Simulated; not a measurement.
# As2Pt (Sperrylite): which magnetic order is lowest

Wanted: the moments of As2Pt (Sperrylite) and the energy of each order that was tried.

Method: PBE; plane-wave spin-polarised DFT, collinear, default PAW files, self-consistent single point.

### 1. Starting point

The structure is cubic, space group Pa-3 (No. 205). Conventional cell: a = 5.966 Å, b = 5.966 Å, c = 5.966 Å, α = 90.00°, β = 90.00°, γ = 90.00°. Nearest to As lie 1 As at 2.42 Å and 3 Pt at 2.49 Å. Nearest to Pt lie 6 As at 2.49 Å. Farther neighbours are not listed.

As a file:

```cif
data_structure
_symmetry_space_group_name_H-M 'P 1'
_symmetry_Int_Tables_number 1
_cell_length_a 5.9665
_cell_length_b 5.9665
_cell_length_c 5.9665
_cell_angle_alpha 90.000
_cell_angle_beta 90.000
_cell_angle_gamma 90.000
_cell_volume 212.40
loop_
_atom_site_label
_atom_site_type_symbol
_atom_site_fract_x
_atom_site_fract_y
_atom_site_fract_z
_atom_site_occupancy
As1 As 0.38300 0.38300 0.38300 1
As2 As 0.11700 0.61700 0.88300 1
As3 As 0.88300 0.11700 0.61700 1
As4 As 0.61700 0.88300 0.11700 1
As5 As 0.61700 0.61700 0.61700 1
As6 As 0.88300 0.38300 0.11700 1
As7 As 0.11700 0.88300 0.38300 1
As8 As 0.38300 0.11700 0.88300 1
Pt9 Pt 0.00000 0.00000 0.00000 1
Pt10 Pt 0.50000 0.00000 0.50000 1
Pt11 Pt 0.50000 0.50000 0.00000 1
Pt12 Pt 0.00000 0.50000 0.50000 1
```

### 2. Order 1, typed as ferro ++++

The first start has every moment pointing the same way.

The input, input.yaml:

```yaml
crystal:
  lattice:
    - [5.9665, 0.0, 0.0]
    - [0.0, 5.9665, 0.0]
    - [0.0, 0.0, 5.9665]
  atoms:
    - { symbol: As, position: [0.383, 0.383, 0.383] }
    - { symbol: As, position: [0.117, 0.617, 0.883] }
    - { symbol: As, position: [0.883, 0.117, 0.617] }
    - { symbol: As, position: [0.617, 0.883, 0.117] }
    - { symbol: As, position: [0.617, 0.617, 0.617] }
    - { symbol: As, position: [0.883, 0.383, 0.117] }
    - { symbol: As, position: [0.117, 0.883, 0.383] }
    - { symbol: As, position: [0.383, 0.117, 0.883] }
    - { symbol: Pt, position: [0.0, 0.0, 0.0], spin: 0.6 }
    - { symbol: Pt, position: [0.5, 0.0, 0.5], spin: 0.6 }
    - { symbol: Pt, position: [0.5, 0.5, 0.0], spin: 0.6 }
    - { symbol: Pt, position: [0.0, 0.5, 0.5], spin: 0.6 }
magnetization:
  spin_polarized: true
kpoints:
  mp_grid: { grid: [6, 6, 6] }
hamiltonian:
  xc: pbe
scf:
  occupations: { method: fermi_dirac, width: 0.15 }
  lower_state_search: "off"
checkpoint:
  write: ground.run
  compress: false
  write_wavefunctions: false
  write_every: 100000
```

On the command line:

```sh
$ dft run input.yaml --threads 4 --pin off --max-ram 15360MiB --backend cpu --events-out ev --progress --plain --runs-dir out
```

Numbers of over 12 decimals in the logs are rounded to 6 here.

The program printed:

```text
band count auto-derived: 119 (N_el = 192.0; filled up to band 96; 117 by the electrons, moments and atoms)
Engine: dft, aarch64-unknown-linux-gnu
Pseudopotentials: kind: paw
Pseudopotential: As, paw, valence charge 15, recommended cutoff 420 eV (normal), As.paw
Pseudopotential: Pt, paw, valence charge 18, recommended cutoff 420 eV (normal), Pt.paw
Functional definition: PBE
  parameter kappa = 0.804
  parameter beta = 0.066725
  exchange = pbe_x(kappa = kappa, mu = beta*pi^2/3)
  correlation = pbe_c(beta = beta)
Crystal: 12 atoms, lattice volume = 212.402 Å³
Basis set: ecut = 420 eV, 4139 PW (Γ)
Bands: 119, of which v1, the nominal top of the filled ones, is band 96 counted from 1 (95 counted from 0)
Symmetry: 24 space group operations
Space group: Pa-3 (ITA 205), of the structure as read, at distance tolerance 6.0e-5 Å
Magnetic group: BNS 205.33 (UNI 1535), of the structure as read, at distance tolerance 6.0e-5 Å
k-points: 24 of 216
Non-local potential: As, projectors of the file, l = 0: 2, l = 1: 2, l = 2: 3, l = 3: 1
Non-local potential: Pt, projectors of the file, l = 0: 3, l = 1: 2, l = 2: 2, l = 3: 1
PAW form: soft (Blöchl's): semilocal exchange-correlation on the pseudo side does not see the compensation charge
PAW one-centre angular grid: As, 590 points (default); XC on 64 Gauss nodes
PAW one-centre angular grid: Pt, 590 points (default); XC on 64 Gauss nodes
Initial density: superposition of atomic densities (chi_scale 0.1, normalization cell)
Starting moments: Σ|m| = 2.4 μB on 4 of 12 sites
Initial wavefunctions: pseudopotential atomic-orbital guess
Functional: x = pbe(κ = 0.804, μ = 0.219515), c = pbe(β = 0.066725)
SCF iter   1: F=—  HF=-88949.933090 eV  |F-HF|=—  |Δ(HF+E_count)|=         —  Δρ=5.63e-2 (↑5.63e-2 ↓3.20e-2)  dr2=1.62e1  dr2_m=6.33e-1  M=0.007 μB ∫|m|=0.507 μB  β_m=0.30  ethr=3.10e-3  ⟨swp⟩=5.0  Hψ=18436  notcnv=0  defer=44
preconditioner: auto → Resta (q_TF=auto, 2.683 Å⁻¹)  ε∞=6.0  [insulator: Δε(μ)=0.959 eV  Ē_g=10.207 eV  σ=0.150 eV  W_gap=0.92  n_scr=80 (ndim 8)  ℏωp=22.8 eV  f_vac=0.000  D(μ)=0.11/eV (n_scr^D=0)  ε∞_Penn≈6.0]
spin=Collinear: Resta preconditioning applied to the charge; magnetization (m = ρ↑ − ρ↓) channel mixes plain (no charge-response kernel on spin).
SCF iter   2: F=—  HF=-88947.411532 eV  |F-HF|=—  |Δ(HF+E_count)|=    2.52e0  Δρ=2.97e-2 (↑2.97e-2 ↓1.89e-2)  dr2=2.58e0  dr2_m=3.36e-1  M=0.014 μB ∫|m|=0.370 μB  β_m=0.30  ethr=3.10e-3  ⟨swp⟩=2.0  Hψ=8323  notcnv=0  defer=274
SCF iter   3: F=—  HF=-88947.109769 eV  |F-HF|=—  |Δ(HF+E_count)|=   3.02e-1  Δρ=1.45e-2 (↑1.30e-2 ↓1.45e-2)  dr2=4.12e-1  dr2_m=1.78e-1  M=0.016 μB ∫|m|=0.275 μB  β_m=0.30  ethr=1.34e-3  ⟨swp⟩=2.0  Hψ=7505  notcnv=0  defer=274
SCF iter   4: F=—  HF=-88947.132961 eV  |F-HF|=—  |Δ(HF+E_count)|=   2.32e-2  Δρ=7.13e-3 (↑7.01e-3 ↓7.13e-3)  dr2=1.32e-2  dr2_m=9.44e-2  M=0.011 μB ∫|m|=0.214 μB  β_m=0.30  ethr=2.15e-4  ⟨swp⟩=2.0  Hψ=6931  notcnv=0  defer=294
SCF iter   5: F=—  HF=-88947.143370 eV  |F-HF|=—  |Δ(HF+E_count)|=   1.04e-2  Δρ=5.31e-3 (↑5.31e-3 ↓5.13e-3)  dr2=5.26e-3  dr2_m=5.08e-2  M=0.008 μB ∫|m|=0.165 μB  β_m=0.30  ethr=6.90e-6  ⟨swp⟩=2.8  Hψ=9119  notcnv=0  defer=294
SCF iter   6: F=—  HF=-88947.152892 eV  |F-HF|=—  |Δ(HF+E_count)|=   9.52e-3  Δρ=3.92e-3 (↑3.92e-3 ↓3.61e-3)  dr2=5.00e-4  dr2_m=2.74e-2  M=0.005 μB ∫|m|=0.127 μB  β_m=0.30  ethr=2.74e-6  ⟨swp⟩=2.0  Hψ=9648  notcnv=0  defer=294
SCF iter   7: F=—  HF=-88947.155257 eV  |F-HF|=—  |Δ(HF+E_count)|=   2.37e-3  Δρ=2.81e-3 (↑2.73e-3 ↓2.81e-3)  dr2=8.14e-5  dr2_m=1.49e-2  M=0.004 μB ∫|m|=0.098 μB  β_m=0.30  ethr=2.60e-7  ⟨swp⟩=2.0  Hψ=9800  notcnv=0  defer=294
Mixer restart at iter 7: flushing history
spin-set hold released at iteration 7 (site moments contracting): the magnetisation degrees of freedom join the quasi-Newton model from the next iteration; the mixer history was flushed
SCF iter   8: F=—  HF=-88947.157263 eV  |F-HF|=—  |Δ(HF+E_count)|=   2.01e-3  Δρ=2.06e-3 (↑2.03e-3 ↓2.06e-3)  dr2=4.67e-5  dr2_m=8.11e-3  M=0.003 μB ∫|m|=0.076 μB  β_m=0.65  ethr=4.24e-8  ⟨swp⟩=3.0  Hψ=11455  notcnv=0  defer=294
SCF iter   9: F=—  HF=-88947.159845 eV  |F-HF|=—  |Δ(HF+E_count)|=   2.58e-3  Δρ=1.01e-4 (↑6.71e-5 ↓1.01e-4)  dr2=1.10e-5  dr2_m=1.26e-5  M=-0.000 μB ∫|m|=0.007 μB  β_m=0.65  ethr=2.43e-8  ⟨swp⟩=3.0  Hψ=11387  notcnv=0  defer=294
SCF iter  10: F=—  HF=-88947.159855 eV  |F-HF|=—  |Δ(HF+E_count)|=   1.02e-5  Δρ=4.65e-5 (↑4.65e-5 ↓3.55e-5)  dr2=2.04e-6  dr2_m=2.98e-6  M=-0.000 μB ∫|m|=0.003 μB  β_m=0.72  ethr=5.74e-9  ⟨swp⟩=2.0  Hψ=9552  notcnv=0  defer=294
SCF iter  11: F=—  HF=-88947.159858 eV  |F-HF|=—  |Δ(HF+E_count)|=   3.70e-6  Δρ=1.90e-5 (↑1.43e-5 ↓1.90e-5)  dr2=3.43e-7  dr2_m=4.95e-7  M=-0.000 μB ∫|m|=0.001 μB  β_m=0.86  ethr=1.06e-9  ⟨swp⟩=2.1  Hψ=9857  notcnv=0  defer=294
iter 12 did not close the SCF: its close was put off for a magnetic moment that had not settled (scf_convergence_deferred on its scf_iter line)
SCF iter  12: F=-88947.159859 eV  HF=-88947.159859 eV  |F-HF|=1.82e-8  |Δ(HF+E_count)|=   7.92e-7  Δρ=2.82e-6 (↑2.82e-6 ↓1.89e-6)  dr2=2.76e-8  dr2_m=5.09e-9  M=-0.000 μB ∫|m|=0.000 μB  β_m=0.76  ethr=5.21e-11  ⟨swp⟩=3.0  Hψ=13763  notcnv=0
iter 13 did not close the SCF: its close was put off for a magnetic moment that had not settled (scf_convergence_deferred on its scf_iter line)
SCF iter  13: F=-88947.159859 eV  HF=-88947.159859 eV  |F-HF|=3.23e-9  |Δ(HF+E_count)|=  8.44e-10  Δρ=8.30e-7 (↑8.30e-7 ↓8.11e-7)  dr2=5.88e-9  dr2_m=2.90e-10  M=0.000 μB ∫|m|=0.000 μB  β_m=0.88  ethr=1.44e-11  ⟨swp⟩=1.0  Hψ=15584  notcnv=0
SCF iter  14: F=-88947.159859 eV  HF=-88947.159859 eV  |F-HF|=1.60e-10  |Δ(HF+E_count)|=   4.07e-9  Δρ=1.82e-7 (↑1.82e-7 ↓1.77e-7)  dr2=3.02e-10  dr2_m=1.11e-11  M=0.000 μB ∫|m|=0.000 μB  ethr=3.06e-12  ⟨swp⟩=1.0  Hψ=13248  notcnv=0
WARN: the starting moments were not kept: the SCF closed with an absolute magnetisation of 6.3e-6 μB, where they sum to 2.4 μB in size (4 sites). That is at most 0.1 of that sum. Measured as dr2_m measures the in/out step, that magnetisation stands 1.6e-12 eV from none, at or under the dr2_threshold of 1.0e-7 eV: it is no larger than a step whose dr2_m would equal this threshold. The system may hold no moment; this S [...]
SCF 1 converged in 14 iterations: F = -88947.159859 eV  dr2 = 3.02e-10
  greatest PAW one-centre occupation: 1.000 electrons in one spin orbital (limit 2), on the Pt atom at site 9 (counted from 0), in its partial waves of l = 0
SCF converged after 14 iterations
Magnetization: 0.0000 μB (96.0000 up, 96.0000 down)
Absolute magnetization: 0.0000 μB (∫|ρ↑−ρ↓|, with the PAW one-centre terms)
Spin contamination: 0.0000 ħ² per cell (⟨S²⟩ above its minimum at these occupations)
Per-site moments (μB) at R_I (Å): [(1.6234590743321778e-7, 0.997516), (1.6234590772874056e-7, 0.997516), (1.6234590758974293e-7, 0.997516), (1.6234590748502655e-7, 0.997516), (1.6234590782397626e-7, 0.997516), (1.6234590745131363e-7, 0.997516), (1.623459074906115e-7, 0.997516), (1.6234590763981634e-7, 0.997516), (-7.342821755198522e-7, 1.026838), (-7.342821757031869e-7, 1.026838), (-7.342821757570682e-7, 1.026838), (-7.342821756173527e-7, 1.026838)]
Free energy (F): -88947.159859 eV
Harris-Foulkes:  -88947.159859 eV  (|F-HF|=1.60e-10)
Internal energy: -88947.101856 eV  (E = F + TS)
E sigma→0 (E₀):  -88947.130858 eV
Entropy (-TS):   -0.058003 eV (-4.834 meV/atom)
Fermi energy:    15.569845 eV
--- Per-component energies (eV) ---
  E_band       = -2417.119383
  E_kinetic    = 3386.697134
  E_local      = -19335.781893  (includes V_loc(G=0)·N_el)
  E_nonlocal   = -4568.740347
  E_hartree    = 9632.922662
  E_xc         = -1690.198431
  E_vxc        = -1858.610724  (∫ρ·V_xc dr)
  E_paw        = -52501.999434  (= ΣΔE_a)
  E_vpaw       = 693.471548  (= ΣTr[D̂ρ^β])
  E_aug_tail   = 0.000783  (compensation charges beyond the density's cutoff)
  E_ewald      = -23870.002332
  E_smearing   = -0.058003  (= −TS)
  E_closure    = -0.000000  (closes the sum)
  Σ components = -88947.159859   (vs F -88947.159859, Δ=0.00e0)
```

Wall time 27 s (4 threads of Arm Neoverse V1, shared host); peak memory 1.3 GiB; 1.8 min of CPU time.

The site moment vanishes on all atoms.

The run ends non-magnetic by the rule used here (no moment over 0.15 μB; the largest is 0.000).

### 3. Start 2: antiferro q=(0,0,1/2) +−+−−+−+

Wavevectors q are in fractions of the reciprocal vectors of the first cell as typed.

Opposed moments come next; the k mesh has the same density, so that energies compare.

The cell is doubled to 24 atoms to hold this order.

The input, input.yaml:

```yaml
crystal:
  lattice:
    - [5.9665, 0.0, 0.0]
    - [0.0, 5.9665, 0.0]
    - [0.0, 0.0, 11.933]
  atoms:
    - { symbol: As, position: [0.383, 0.383, 0.1915] }
    - { symbol: As, position: [0.383, 0.383, 0.6915] }
    - { symbol: As, position: [0.117, 0.617, 0.4415] }
    - { symbol: As, position: [0.117, 0.617, 0.9415] }
    - { symbol: As, position: [0.883, 0.117, 0.3085] }
    - { symbol: As, position: [0.883, 0.117, 0.8085] }
    - { symbol: As, position: [0.617, 0.883, 0.0585] }
    - { symbol: As, position: [0.617, 0.883, 0.5585] }
    - { symbol: As, position: [0.617, 0.617, 0.3085] }
    - { symbol: As, position: [0.617, 0.617, 0.8085] }
    - { symbol: As, position: [0.883, 0.383, 0.0585] }
    - { symbol: As, position: [0.883, 0.383, 0.5585] }
    - { symbol: As, position: [0.117, 0.883, 0.1915] }
    - { symbol: As, position: [0.117, 0.883, 0.6915] }
    - { symbol: As, position: [0.383, 0.117, 0.4415] }
    - { symbol: As, position: [0.383, 0.117, 0.9415] }
    - { symbol: Pt, position: [0.0, 0.0, 0.0], spin: 0.6 }
    - { symbol: Pt, position: [0.0, 0.0, 0.5], spin: -0.6 }
    - { symbol: Pt, position: [0.5, 0.0, 0.25], spin: 0.6 }
    - { symbol: Pt, position: [0.5, 0.0, 0.75], spin: -0.6 }
    - { symbol: Pt, position: [0.5, 0.5, 0.0], spin: -0.6 }
    - { symbol: Pt, position: [0.5, 0.5, 0.5], spin: 0.6 }
    - { symbol: Pt, position: [0.0, 0.5, 0.25], spin: -0.6 }
    - { symbol: Pt, position: [0.0, 0.5, 0.75], spin: 0.6 }
magnetization:
  spin_polarized: true
kpoints:
  mp_grid: { grid: [6, 6, 3] }
hamiltonian:
  xc: pbe
scf:
  occupations: { method: fermi_dirac, width: 0.15 }
  lower_state_search: "off"
checkpoint:
  write: ground.run
  compress: false
  write_wavefunctions: false
  write_every: 100000
```

The program printed:

```text
[...]
Crystal: 24 atoms, lattice volume = 424.804 Å³
Basis set: ecut = 420 eV, 8279 PW (Γ)
Bands: 238, of which v1, the nominal top of the filled ones, is band 192 counted from 1 (191 counted from 0)
Symmetry: 4 space group operations
[...]
k-points: 32 of 108 (time reversal used)
[...]
Starting moments: Σ|m| = 4.8 μB on 8 of 24 sites
Starting magnetic order: antiferromagnet; a translation exchanges its spin sublattices: spin-degenerate at every k-point
[...]
SCF iter   1: F=—  HF=-177899.884574 eV  |F-HF|=—  |Δ(HF+E_count)|=         —  Δρ=4.55e-2 (↑4.55e-2 ↓4.55e-2)  dr2=3.24e1  dr2_m=1.17e0  M=0.000 μB ∫|m|=0.911 μB  β_m=0.30  ethr=3.10e-3  ⟨swp⟩=5.0  Hψ=24694  notcnv=0  defer=72
[...]
SCF iter  13: F=-177894.319718 eV  HF=-177894.319718 eV  |F-HF|=7.74e-9  |Δ(HF+E_count)|=   7.67e-8  Δρ=8.22e-7 (↑8.22e-7 ↓8.22e-7)  dr2=1.29e-8  dr2_m=3.74e-10  M=0.000 μB ∫|m|=0.000 μB  ethr=1.64e-11  ⟨swp⟩=1.0  Hψ=20842  notcnv=0
[...]
SCF 1 converged in 13 iterations: F = -177894.319718 eV  dr2 = 1.29e-8
[...]
SCF converged after 13 iterations
Magnetization: 0.0000 μB (192.0000 up, 192.0000 down)
Absolute magnetization: 0.0001 μB (∫|ρ↑−ρ↓|, with the PAW one-centre terms)
[...]
Per-site moments (μB) at R_I (Å): [(3.0962265375471883e-7, 0.997516), (-3.096226537547183e-7, 0.997516), (2.9139485490457533e-7, 0.997516), (-2.913948549045751e-7, 0.997516), (2.913948549221604e-7, 0.997516), (-2.913948549221603e-7, 0.997516), (-3.0962265364506125e-7, 0.997516), (3.0962265364506125e-7, 0.997516), (-2.9139485491708146e-7, 0.997516), (2.9139485491708114e-7, 0.997516), (3.0962265363146283e-7, 0.997516), [...]
Free energy (F): -177894.319718 eV
[...]
Internal energy: -177894.203713 eV  (E = F + TS)
E sigma→0 (E₀):  -177894.261716 eV
Entropy (-TS):   -0.116006 eV (-4.834 meV/atom)
Fermi energy:    15.569835 eV
[...]
```

Elapsed: 2.8 min, on 4 threads; peak memory 4.5 GiB.

The site moment vanishes on all atoms.

The run ends non-magnetic by the rule used here (no moment over 0.15 μB; the largest is 0.000).

### 4. Results

```
lowest state found        : non-magnetic
starts that kept a moment : 0 of 2
```

In words: None of the 2 starts keeps a moment, so these runs find no magnetism at this level; orders in larger cells may still exist. The runs' energies spread over under 0.001 meV an atom.

To bear in mind: Only 1 distinct collinear end states were compared; further patterns, canted and longer-period orders are not in the ranking. The cell is a database entry; whether it is the phase that this substance takes at low temperature was not checked, so the results belong to this structure alone. The program's own search for lower states was off in the run that this rests on.

[Logs and program files are shortened in this print: banners, set-up blocks, solver, clock and traceback lines can be left out without a mark of their own.]

[Logs are printed without paths, hosts, clocks, repeated set-up lines and the standing remarks that a program may print on its own settings, such as how far it seeks lower states.]

[Hosts, paths, dates, database ids (printed as entryN), source tags and the programs' standing remarks are cut or masked in the printed files.]

[Where a cell is said to come from a database of computed structures, the database is the Materials Project.]
